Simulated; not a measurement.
**Si_Ga in GaP (F-43m), charge −1**

Wanted: the geometry of Si_Ga at charge −1 in GaP (F-43m), and the states that it brings. We take a cell of 54 host atoms with 1 Ga taken out and 1 Si put in.

Main program and level: unnamed code; plane-wave PAW DFT, r2SCAN and HSE06; relaxation and single points of a defect supercell at fixed charge in a uniform background.

## (1) The structure

The cell holds 54 atoms: 26 Ga, 27 P and 1 Si. Cell: a = 11.565 Å, b = 11.565 Å, c = 11.565 Å, α = 60.0°, β = 60.0°, γ = 60.0°. It derives from GaP (space group F-43m). Nearest the centre at fractional (0.667, 0.333, 0.667): Si47 at 0.00 Å, P24 at 2.36 Å, P40 at 2.36 Å, P28 at 2.36 Å, P22 at 2.36 Å, Ga41 at 3.85 Å, Ga11 at 3.85 Å, Ga5 at 3.85 Å. The cell carries charge −1.

As a file:

```xyz
54
Lattice="0.0000 8.1774 8.1774 8.1774 0.0000 8.1774 8.1774 8.1774 0.0000" Properties=species:S:1:pos:R:3 pbc="T T T"
Ga    0.0000    0.0000    0.0000
P     4.0887    4.0887    4.0887
Ga    2.7258    2.7258    0.0000
P     6.8145    6.8145    4.0887
Ga    5.4517    5.4517    0.0000
P     9.5404    9.5404    4.0887
Ga    2.7258    0.0000    2.7258
P     6.8145    4.0887    6.8145
Ga    5.4516    2.7258    2.7258
P     9.5403    6.8145    6.8145
Ga    8.1774    5.4517    2.7258
P    12.2662    9.5404    6.8145
Ga    5.4517    0.0000    5.4517
P     9.5404    4.0887    9.5404
Ga    8.1774    2.7258    5.4517
P    12.2662    6.8145    9.5404
Ga   10.9033    5.4517    5.4517
P    14.9920    9.5404    9.5404
Ga    0.0000    2.7258    2.7258
P     4.0887    6.8145    6.8145
Ga    2.7258    5.4516    2.7258
P     6.8145    9.5403    6.8145
Ga    5.4517    8.1774    2.7258
P     9.5404   12.2662    6.8145
Ga    2.7258    2.7258    5.4516
P     6.8145    6.8145    9.5403
Ga    5.4516    5.4516    5.4516
P     9.5403    9.5403    9.5403
Ga    8.1774    8.1774    5.4516
P    12.2662   12.2662    9.5403
Ga    5.4517    2.7258    8.1774
P     9.5404    6.8145   12.2662
Ga    8.1774    5.4516    8.1774
P    12.2662    9.5403   12.2662
Ga   10.9033    8.1774    8.1774
P    14.9920   12.2662   12.2662
Ga    0.0000    5.4517    5.4517
P     4.0887    9.5404    9.5404
Ga    2.7258    8.1774    5.4517
P     6.8145   12.2662    9.5404
Ga    5.4517   10.9033    5.4517
P     9.5404   14.9920    9.5404
Ga    2.7258    5.4517    8.1774
P     6.8145    9.5404   12.2662
Ga    5.4516    8.1774    8.1774
P     9.5403   12.2662   12.2662
Si    8.1774   10.9033    8.1774
P    12.2662   14.9920   12.2662
Ga    5.4517    5.4517   10.9033
P     9.5404    9.5404   14.9920
Ga    8.1774    8.1774   10.9033
P    12.2662   12.2662   14.9920
Ga   10.9033   10.9033   10.9033
P    14.9920   14.9920   14.9920
```

Known beforehand: the electronic dielectric constant, 10.68, and the static one, 12.72, computed on the host (DFPT, PBEsol).

The cell's shortest repeat is 11.6 Å.

## (2) Relaxing the atoms, r2SCAN

Random displacements of about 0.05 Å break the site symmetry at the start, so that the relaxation can reach a distorted minimum if there is one. Forces are taken on a 2×2×2 shifted mesh. The cell holds 1 electron more than the neutral one, with a uniform background that keeps it neutral on the whole.

The input, qm1.relax/input.yaml:

```yaml
crystal:
  lattice:
    - [0.0, 2.7258125, 2.7258125]
    - [2.7258125, 0.0, 2.7258125]
    - [2.7258125, 2.7258125, 0.0]
  atoms:
    - { symbol: Ga, position: [0.0, 0.0, 0.0] }
    - { symbol: P, position: [0.75, 0.75, 0.75] }
  supercell: [3, 3, 3]
  defects: [{ substitution: { at: 46, symbol: Si } }]
total_charge: -1
basis:
  ecutwfc: 500
  xc_grid: 2
hamiltonian:
  xc: r2scan
  pseudopotentials: { kind: paw, paw: { folder: soft_1 } }
kpoints:
  mp_grid: { grid: [2, 2, 2], shift: [0.5, 0.5, 0.5] }
scf:
  occupations: { method: fixed }
  max_iter: 80
output:
  forces: true
  charged_corrections:
    epsilon: 10.68
    static_epsilon: 12.72
    defect_position: [0.666667, 0.333333, 0.666667]
relax:
  f_tol: 0.02
  max_steps: 60
  random_displacement: { amplitude: 0.05, seed: 1365 }
checkpoint:
  write: "../qm1.relax.run"
  compress: false
  write_wavefunctions: true
  write_every: 100000
```

Started as:

```sh
dft run input.yaml --threads 32 --pin off --max-ram 84787MiB --backend cuda --events-out ev --progress --plain --runs-dir out --max-vram 78GiB
```

Numbers of over 12 decimals in the logs are rounded to 6 here.

Output:

```text
[... repeated set-up lines and file paths are left out, and long positions are rounded to six places ...]
Engine: dft, aarch64-unknown-linux-gnu
Pseudopotentials: kind: paw
Pseudopotential: Ga, paw, valence charge 13, recommended cutoff 500 eV (meta_gga), soft_1/Ga.paw
Pseudopotential: P, paw, valence charge 5, recommended cutoff 500 eV (meta_gga), soft_1/P.paw
Pseudopotential: Si, paw, valence charge 4, recommended cutoff 500 eV (meta_gga), soft_1/Si.paw
Functional definition: r2SCAN
  parameter k0 = 0.174
  parameter k1 = 0.065
  parameter a1 = 4.9479
  exchange = r2scan_x(k0 = k0, k1 = k1, a1 = a1)
  correlation = r2scan_c
[...]
Crystal: 54 atoms, lattice volume = 1093.658 Å³
Basis set: ecut = 500 eV, 27725 PW (Γ), exchange–correlation on 180×180×180 points (8 copies of the dense FFT grid, shifted against one another)
Bands: 293, of which v1, the nominal top of the filled ones, is band 239 counted from 1 (238 counted from 0)
Symmetry: 1 space group operations
k-points: 4 of 8 (time reversal used)
Non-local potential: Ga, projectors of the file, l = 0: 2, l = 1: 2, l = 2: 3, l = 3: 1
Non-local potential: P, projectors of the file, l = 0: 2, l = 1: 2, l = 2: 1
Non-local potential: Si, projectors of the file, l = 0: 2, l = 1: 2, l = 2: 1
PAW form: soft (Blöchl's): semilocal exchange-correlation on the pseudo side does not see the compensation charge
PAW frozen core: Ga, regenerated for the run's functional (the file was generated under x = pbe(κ = 0.804, μ = 0.219515), c = pbe(β = 0.066725))
PAW frozen core: P, regenerated for the run's functional (the file was generated under x = pbe(κ = 0.804, μ = 0.219515), c = pbe(β = 0.066725))
PAW frozen core: Si, regenerated for the run's functional (the file was generated under x = pbe(κ = 0.804, μ = 0.219515), c = pbe(β = 0.066725))
PAW one-centre angular grid: Ga, 590 points (default); XC on 160 Gauss nodes
PAW one-centre angular grid: P, 302 points (default); XC on 160 Gauss nodes
PAW one-centre angular grid: Si, 302 points (default); XC on 160 Gauss nodes
Initial density: superposition of atomic densities (chi_scale 0.1, normalization cell, long waves kept (reshape's long-wave potential 0.05 eV rms))
Initial wavefunctions: pseudopotential atomic-orbital guess
[...]
Functional: x = r2scan, c = r2scan; τ floored in thin density (d = 2e-4 eV/Å³)
SCF iter   1: F=—  HF=-119700.017305 eV  |Δ(HF+E_count)|=         —  Δρ=4.55e-2  dr2=1.73e1  dr2_τ=4.72e-1  Hψ=4266
preconditioner: auto → Resta (q_TF=auto, 2.377 Å⁻¹)  ε∞=4.0  [insulator: Δε(μ)=0.025 eV  Ē_g=14.258 eV  n_scr=258 (ndim 8)  ℏωp=24.5 eV  f_vac=0.000  ε∞_Penn≈4.0]
SCF iter   2: F=—  HF=-119700.007392 eV  |Δ(HF+E_count)|=   9.91e-3  Δρ=2.73e-2  dr2=5.36e0  dr2_τ=3.14e-2  Hψ=1401
[...]
SCF iter   8: F=-119700.718066 eV  HF=-119700.718064 eV  |Δ(HF+E_count)|=   3.49e-5  Δρ=2.11e-5  dr2=4.67e-6  dr2_τ=1.20e-7  Hψ=4391
SCF 1 converged in 8 iterations: F = -119700.718066 eV  dr2 = 4.67e-6
  greatest PAW one-centre occupation: 0.993 electrons in one spin orbital (limit 2), on the Ga atom at site 28 (counted from 0), in its partial waves of l = 2
relax step   1: F+E_penalty+E_count = -119700.71806619 eV  Δ(F+E_penalty+E_count) = +0.000e0 eV  max|allowed force component| = 8.351e-1 eV/Å  Δτ_max = 0.0000 Å  (8 SCF iters, dr2 threshold 1.00e-5 eV, accepted)
[... the SCF cycles and remarks between the steps are left out from here to the last step ...]
relax step   2: F+E_penalty+E_count = -119701.41253809 eV  Δ(F+E_penalty+E_count) = -6.945e-1 eV  max|allowed force component| = 3.591e-1 eV/Å  Δτ_max = 0.0967 Å  (6 SCF iters, dr2 threshold 4.36e-5 eV, accepted)
relax step   3: F+E_penalty+E_count = -119701.49805250 eV  Δ(F+E_penalty+E_count) = -8.551e-2 eV  max|allowed force component| = 6.284e-2 eV/Å  Δτ_max = 0.0394 Å  (6 SCF iters, dr2 threshold 8.06e-6 eV, accepted)
[...]
SCF iter   1: F=—  HF=-119701.492584 eV  |Δ(HF+E_count)|=         —  Δρ=7.60e-4  dr2=2.46e-3  dr2_τ=3.96e-3  Hψ=2672
[...]
SCF iter   7: F=-119701.501846 eV  HF=-119701.501846 eV  |Δ(HF+E_count)|=   7.64e-8  Δρ=1.19e-6  dr2=1.46e-8  dr2_τ=3.61e-10  Hψ=3702
SCF 4 converged in 7 iterations: F = -119701.501846 eV  dr2 = 1.46e-8
relax step   4: F+E_penalty+E_count = -119701.50184615 eV  Δ(F+E_penalty+E_count) = -3.794e-3 eV  max|allowed force component| = 1.669e-2 eV/Å  Δτ_max = 0.0123 Å  (7 SCF iters, accepted)
[...]
NSCF: frozen V_eff on 4 k-points
the band table was solved once a step of the walk had ended and its energy, with any forces and stress, was formed, with the checks that follow a solve (5989 applications of the Hamiltonian). They found nothing against the state; [...]
[...]
iter 1 solved again at ethr=3.14e-12 eV; its pass at ethr=3.10e-3 eV (dr2=1.50e-8 eV) is discarded
SCF iter   1: F=—  HF=-119701.501846 eV  |Δ(HF+E_count)|=         —  Δρ=1.19e-6  dr2=1.46e-8  dr2_τ=3.62e-10  Hψ=4208
[...]
SCF iter   2: F=-119701.501846 eV  HF=-119701.501846 eV  |Δ(HF+E_count)|=   1.19e-8  Δρ=7.86e-7  dr2=5.94e-9  dr2_τ=7.49e-11  Hψ=3100
SCF 5 converged in 2 iterations: F = -119701.501846 eV  dr2 = 5.94e-9
[...]
NSCF: frozen V_eff on 4 k-points
the band table was solved once a step of the walk had ended and its energy, with any forces and stress, was formed, with the checks that follow a solve (4248 applications of the Hamiltonian). They found nothing against the state; [...]
SCF converged after 2 iterations
Free energy (F): -119701.501846 eV
Harris-Foulkes:  -119701.501846 eV  (|F-HF|=6.65e-9)
Internal energy: -119701.501846 eV  (E = F + TS)
E sigma→0 (E₀):  -119701.501846 eV
Fermi energy:    8.725568 eV
--- Per-component energies (eV) ---
  E_band       = -1765.713390
  E_kinetic    = 4800.772166
  E_local      = -44292.408385  (includes V_loc(G=0)·N_el)
  E_nonlocal   = -1482.410063
  E_hartree    = 26789.755309
  E_xc         = -3397.641223
  E_vxc        = -3329.326001  (∫ρ·V_xc dr)
  E_paw        = -67982.608187  (= ΣΔE_a)
  E_vpaw       = -11200.966219  (= ΣTr[D̂ρ^β])
  E_aug_tail   = 0.000806  (compensation charges beyond the density's cutoff)
  E_vtau       = 159.113840  (kinetic-family band-sum trace: ∫τ·v_τ [+ j·A + Jᵃ·Aᵃ] dr)
  E_ewald      = -34117.453397
  E_core_change = -19.508872  (= ΣΔE_core)
  E_smearing   = -0.000000  (= −TS)
  E_closure    = 0.000000  (closes the sum)
  E_deformation_potential = -13.414667  (in the stress; not in F)
  Σ components = -119701.501846   (vs F -119701.501846, Δ=0.00e0)
--- Forces (eV/Å), atoms counted from 1 ---
  atom   1  Ga     0.00331902     0.00089328    -0.00193984
  atom   2  P      0.00512878    -0.00181899     0.00121142
  [... 2 atoms left out ...]
  atom   5  Ga    -0.00202300    -0.00135824     0.00195512
  [... 1 atom left out ...]
  [... 48 more lines of this table ...]
  max |Σ_I F_I| component: 4.90e-4 eV/Å
--- Charged-cell corrections in eV (Makov–Payne, q = -1.000 e, ε = 12.720) ---
  F (periodic)     = -119701.501846  (uncorrected; the corrections below are reported, never added to it)
  E_corr1          = +0.158677  (monopole, q²α_M/2εL)
  F Makov-Payne    = -119701.343169  (F + E_corr1; no measured alignment; for a localised charge, not one spread in a band: unchecked)
  no potential alignment in this run, which stands beside a crystal: run the host's input off dft write-host-input, and read the two finished runs by dft place-levels (neither reads a slab, a wire or a sheet, whose cell leaves a vacuum)
--- Band table (eV) ---
  k-point 0: bands = ["-8.2648", "-8.2647", "-8.2634", "-8.2592", "-8.2587", "-8.2585", "-8.2560", "-8.2509", "-8.2507", "-8.2450", [... rest cut ...]
  k-point 1: bands = ["-8.2711", "-8.2670", "-8.2652", "-8.2618", "-8.2610", "-8.2533", "-8.2530", "-8.2510", "-8.2475", "-8.2421", [... rest cut ...]
--- Relaxed structure (4 steps of the walk, 4 accepted, 0 SCFs on fresh bases) ---
  F+E_penalty+E_count = -119701.50184615 eV   max|allowed force component| = 1.669e-2 eV/Å
  atoms:
    - { symbol: Ga, position: [0.000224, -0.000516, -0.000380] }
    - { symbol: P, position: [0.250668, 0.249893, 0.249850] }
    [... 2 atoms left out ...]
    - { symbol: Ga, position: [0.001029, -0.000389, 0.666413] }
    [... 1 atom left out ...]
  [... 48 more lines of this table ...]
```

Elapsed: 12 s, on 1 × NVIDIA GB200 with 32 threads of Arm Neoverse V2, shared host; peak memory 3 GiB; 38 s of CPU time.

Step by step:

| step | energy less that of the first step (eV) | largest force component (eV/Å) |
| --- | --- | --- |
| 1 | 0.0000 | 0.8351 |
| 2 | -0.6945 | 0.3591 |
| 3 | -0.7800 | 0.0628 |
| 4 | -0.7838 | 0.0167 |

The atoms that moved most (Å, from the sites as typed, ahead of the random displacement, the mean shift of all atoms taken out):

| atom | dx | dy | dz | length |
| --- | --- | --- | --- | --- |
| P22 | 0.067 | 0.064 | 0.063 | 0.113 |
| Si47 | 0.044 | 0.044 | 0.043 | 0.075 |
| P40 | 0.010 | -0.043 | -0.043 | 0.062 |
| P28 | -0.042 | 0.011 | -0.041 | 0.060 |
| P24 | -0.041 | -0.040 | 0.013 | 0.059 |
| Ga41 | 0.016 | 0.033 | 0.018 | 0.041 |
| Ga45 | 0.018 | 0.020 | 0.030 | 0.041 |
| Ga29 | 0.030 | 0.012 | 0.013 | 0.035 |

The largest force component ends at 0.0167 eV/Å, within the tolerance of 0.02 eV/Å. The energy fell by 0.78 eV, counted from the randomly displaced start.

Neighbours of Si47 at the end:

| atom | distance (Å) |
| --- | --- |
| P40 | 2.282 |
| P24 | 2.283 |
| P28 | 2.284 |
| P22 | 2.324 |
| Ga11 | 3.783 |
| Ga53 | 3.790 |
| Ga43 | 3.790 |
| Ga25 | 3.859 |
| Ga35 | 3.860 |
| Ga37 | 3.860 |
| Ga51 | 3.862 |
| Ga5 | 3.863 |
| Ga9 | 3.864 |
| Ga45 | 3.890 |
| Ga41 | 3.892 |
| Ga29 | 3.899 |

(Part 1 of 2 ends here.)

[Logs are printed without paths, hosts, clocks, repeated set-up lines and the standing remarks that a program may print on its own settings, such as how far it seeks lower states.]

[Hosts, paths, dates, database ids (printed as entryN), source tags and the programs' standing remarks are cut or masked in the printed files.]

[A defect's name tells the site on which it was built; relaxed atoms can leave that site.]

[For some hosts the program warned that the k-mesh of the response run may be too coarse for force constants and the static dielectric constant; such warnings are not shown here.]
